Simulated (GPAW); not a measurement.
**Polarisability and absorbance of two-dimensional MoI2O2 (model structure)**

Wanted: the polarisability per area and the absorbance of a MoI2O2 (model structure) sheet. The structure is a model built here, which may or may not match a known phase. The cell given below was relaxed beforehand with the unnamed code.

Method: DFT, PBE, plane-wave PAW (GPAW data sets), scalar-relativistic, RPA, optical limit, in GPAW 26.7.0.

Report form: the programs' logs are mostly left out.

## 1. Set-up

The cell holds 5 atoms: 2 I, 1 Mo and 2 O. Cell: a = 3.801 Å, b = 3.802 Å, c = 21.345 Å, α = 90.0°, β = 90.0°, γ = 90.0°. All W replaced by Mo in a single layer of WI2O2. Vacuum lies along c.

## 2. Ground state

First the ground state: is it a metal or has it a gap?

This step: DFT, PBE, plane-wave PAW (GPAW data sets), scalar-relativistic, ground state (GPAW 26.7.0).

gs.py

```python
from ase import Atoms
from ase.dft.bandgap import bandgap
from gpaw import GPAW, PW, FermiDirac

atoms = Atoms(['I', 'I', 'Mo', 'O', 'O'],
              cell=[[3.80148353, 0.00000000, 0.00000000],
                    [0.00000000, 3.80157372, 0.00000000],
                    [0.00000000, 0.00000000, 21.34500075]],
              scaled_positions=[[1.00000000, 1.00000000, 0.62837344],
                                [0.00000000, 0.00000000, 0.37162656],
                                [0.00000000, 0.00000000, 0.50000000],
                                [0.50000000, 1.00000000, 0.50000000],
                                [0.00000000, 0.50000000, 0.50000000]],
              pbc=[True, True, False])
atoms.calc = GPAW(mode=PW(450), xc='PBE', kpts={'size': (6, 6, 1), 'gamma': True},
                  occupations=FermiDirac(0.05), maxiter=150, txt='gs.txt')
print('energy (eV)', atoms.get_potential_energy())
print('Fermi level (eV)', atoms.calc.get_fermi_level())
print('valence electrons', atoms.calc.get_number_of_electrons())
print('gap (eV)', bandgap(atoms.calc, output=None)[0])
print('direct gap (eV)', bandgap(atoms.calc, direct=True, output=None)[0])
atoms.calc.write('gs.gpw')
```

The run is started by

```bash
$ OMP_NUM_THREADS=1 python gs.py
```

Run time: 47 s. Hardware: 1 thread of Arm Neoverse V2, shared host; peak memory 0.27 GiB.

This step gave:

| Property | Result |
| --- | --- |
| energy | -28.49 eV |
| Fermi energy | -1.626 eV |
| electrons | 40 |

There are states at the Fermi level within the smearing, so the occupations stay smeared and the carriers get a Drude term.

## 3. Bands for the response

At the fixed density, many empty bands are solved on the mesh of the response, since the spectrum sums over them.

This step: DFT, PBE, plane-wave PAW (GPAW data sets), scalar-relativistic, bands at fixed density (GPAW 26.7.0).

nscf.py

```python
from ase.dft.bandgap import bandgap
from gpaw import GPAW, FermiDirac

calc = GPAW('gs.gpw').fixed_density(kpts={'size': (18, 18, 1), 'gamma': True}, nbands=55, convergence={'bands': 49},
                                    occupations=FermiDirac(0.05), txt='nscf.txt')
print('gap (eV)', bandgap(calc, output=None)[0])
print('direct gap (eV)', bandgap(calc, direct=True, output=None)[0])
calc.write('full.gpw', mode='all')
```

The run is started by

```bash
$ OMP_NUM_THREADS=1 python nscf.py
```

Wall time 9.7 min (1 thread); peak memory 0.99 GiB.

## 4. Dielectric function, RPA

Transitions between filled and empty bands, summed over the zone, give the optical response, so mesh, band count and broadening shape it.

The induced potential is part of this response.

This step: DFT, PBE, plane-wave PAW (GPAW data sets), scalar-relativistic, RPA, optical limit (GPAW 26.7.0).

df.py

```python
from gpaw.response.df import DielectricFunction

df = DielectricFunction('full.gpw', frequencies={'type': 'nonlinear', 'domega0': 0.03, 'omega2': 8},
                        ecut=80,
                        eta=0.2,
                        nbands=49,
                        truncation='2D',
                        rate=0.05,
                        txt='df.txt')
for direction in ['x', 'y', 'z']:
    df.get_polarizability(xc='RPA', direction=direction, filename=f'df_{direction}.csv')
```

The run is started by

```bash
$ OMP_NUM_THREADS=1 python df.py
```

Wall time 5 min (1 thread); peak memory 6 GiB.

Numbers from this step:

| Quantity | Value |
| --- | --- |
| strongest absorbance peak | 1.317 eV |
| peak absorbance | 14.96 % |

Absorbance of the free sheet, E ∥ x or y against photon energy; read off at these points:

| photon energy (eV) | absorbance of the free sheet, E ∥ x or y (%) |
| --- | --- |
| 0.500 | 1.32 |
| 0.750 | 1.83 |
| 1.000 | 5.35 |
| 1.250 | 14.2 |
| 1.314 | 15.0 |
| 1.500 | 11.3 |
| 1.750 | 8.32 |
| 2.000 | 5.43 |
| 2.250 | 3.86 |
| 2.500 | 3.57 |
| 2.750 | 3.09 |
| 3.000 | 3.33 |
| 3.250 | 3.00 |
| 3.500 | 3.36 |
| 3.750 | 3.26 |
| 4.000 | 3.73 |
| 4.250 | 3.93 |
| 4.500 | 4.30 |
| 4.750 | 3.71 |
| 5.000 | 3.44 |
| 5.250 | 3.66 |
| 5.500 | 4.29 |
| 5.750 | 4.88 |
| 6.000 | 4.68 |
| 6.250 | 4.09 |
| 6.500 | 4.21 |
| 6.750 | 4.34 |
| 7.000 | 5.35 |
| 7.250 | 6.67 |
| 7.500 | 7.01 |
| 7.750 | 7.81 |
| 8.000 | 9.39 |
| 8.250 | 10.4 |
| 8.500 | 10.8 |
| 8.750 | 11.0 |
| 9.000 | 11.2 |
| 9.153 | 11.6 |
| 9.250 | 11.5 |

The Im polarisability per area has structure finer than the step of the table below, so its rows give means over 0.5 eV, whole bins alone (the curve runs from 0.305 to 9.48 eV). Peaks (eV: height): E ∥ x or y 1.28: 21.4; E ∥ z 7.50: 0.376.

The Im polarisability per area by photon energy; means over each step:

| photon energy (eV) | E ∥ x or y (Å) | E ∥ z (Å) |
| --- | --- | --- |
| 1.0 | 10.4 | 0.00588 |
| 1.5 | 14.4 | 0.0111 |
| 2.0 | 4.92 | 0.0225 |
| 2.5 | 2.31 | 0.0186 |
| 3.0 | 1.72 | 0.0108 |
| 3.5 | 1.50 | 0.0142 |
| 4.0 | 1.48 | 0.0241 |
| 4.5 | 1.50 | 0.0305 |
| 5.0 | 1.15 | 0.0301 |
| 5.5 | 1.28 | 0.0318 |
| 6.0 | 1.27 | 0.0659 |
| 6.5 | 1.05 | 0.137 |
| 7.0 | 1.29 | 0.280 |
| 7.5 | 1.60 | 0.358 |
| 8.0 | 2.02 | 0.224 |
| 8.5 | 2.23 | 0.194 |
| 9.0 | 2.23 | 0.203 |

The Re polarisability per area by photon energy:

| photon energy (eV) | E ∥ x or y (Å) | E ∥ z (Å) |
| --- | --- | --- |
| 0.50 | -0.276 | 0.549 |
| 0.75 | 7.86 | 0.551 |
| 1.00 | 13.2 | 0.553 |
| 1.25 | 6.69 | 0.554 |
| 1.50 | -5.43 | 0.558 |
| 1.75 | -4.96 | 0.561 |
| 2.00 | -4.68 | 0.556 |
| 2.25 | -2.76 | 0.554 |
| 2.50 | -1.86 | 0.547 |
| 2.75 | -1.17 | 0.556 |
| 3.00 | -0.740 | 0.565 |
| 3.25 | -0.406 | 0.573 |
| 3.50 | -0.0874 | 0.581 |
| 3.75 | 0.0548 | 0.590 |
| 4.00 | 0.223 | 0.597 |
| 4.25 | 0.294 | 0.602 |
| 4.50 | 0.138 | 0.607 |
| 4.75 | 0.131 | 0.614 |
| 5.00 | 0.321 | 0.627 |
| 5.25 | 0.556 | 0.641 |
| 5.50 | 0.658 | 0.665 |
| 5.75 | 0.564 | 0.696 |
| 6.00 | 0.409 | 0.725 |
| 6.25 | 0.516 | 0.750 |
| 6.50 | 0.702 | 0.773 |
| 6.75 | 0.894 | 0.799 |
| 7.00 | 1.12 | 0.782 |
| 7.25 | 1.04 | 0.715 |
| 7.50 | 0.992 | 0.610 |
| 7.75 | 1.08 | 0.518 |
| 8.00 | 1.01 | 0.528 |
| 8.25 | 0.710 | 0.581 |
| 8.50 | 0.516 | 0.613 |
| 8.75 | 0.283 | 0.624 |
| 9.00 | 0.178 | 0.638 |
| 9.25 | -0.0945 | 0.678 |

## 5. What came out

```yaml
strongest_absorbance_peak: 1.32 eV
peak_absorbance: 15.0 %
```

In words: At this level (PBE, RPA) the MoI2O2 sheet is metallic or nearly so and absorbs 3.9 % of green light at normal incidence. In the base run the highest peak of the absorbance, the carriers’ rise at the lowest energies apart, is 15.0 % of normally incident light, at 1.32 eV (E ∥ x, up to 9 eV). The carriers' damping of 0.05 eV is typed, not computed; it shapes the response at the lowest energies. The run has no spin polarisation; magnetic order or correlation, untested here, could change the spectrum. Spin-orbit coupling is left out although heavy atoms are present. The sum runs over mesh points, so small or evenly spaced maxima can still be ripples of the mesh. The curves end at 9 eV, about where the summed bands run out. GPAW gives the polarisability directly, with the Coulomb interaction cut off across the sheet. In this version of GPAW the matrix elements of the optical limit are incomplete, which can lower ε − 1 by up to a tenth where first-row anions or d states rule, and shift it by more in d metals. GPAW's carrier term has the form −ωp²/(ω + i·rate)², which damps like twice the rate and fails at low energy, so the curves leave the lowest energies out.

[Machine, clock and banner lines and Python warnings are left out of the logs.]

[Logs are printed without paths, hosts, clocks, repeated set-up lines and the standing remarks that a program may print on its own settings, such as how far it seeks lower states.]

[Hosts, paths, dates, database ids (printed as entryN), source tags and the programs' standing remarks are cut or masked in the printed files.]
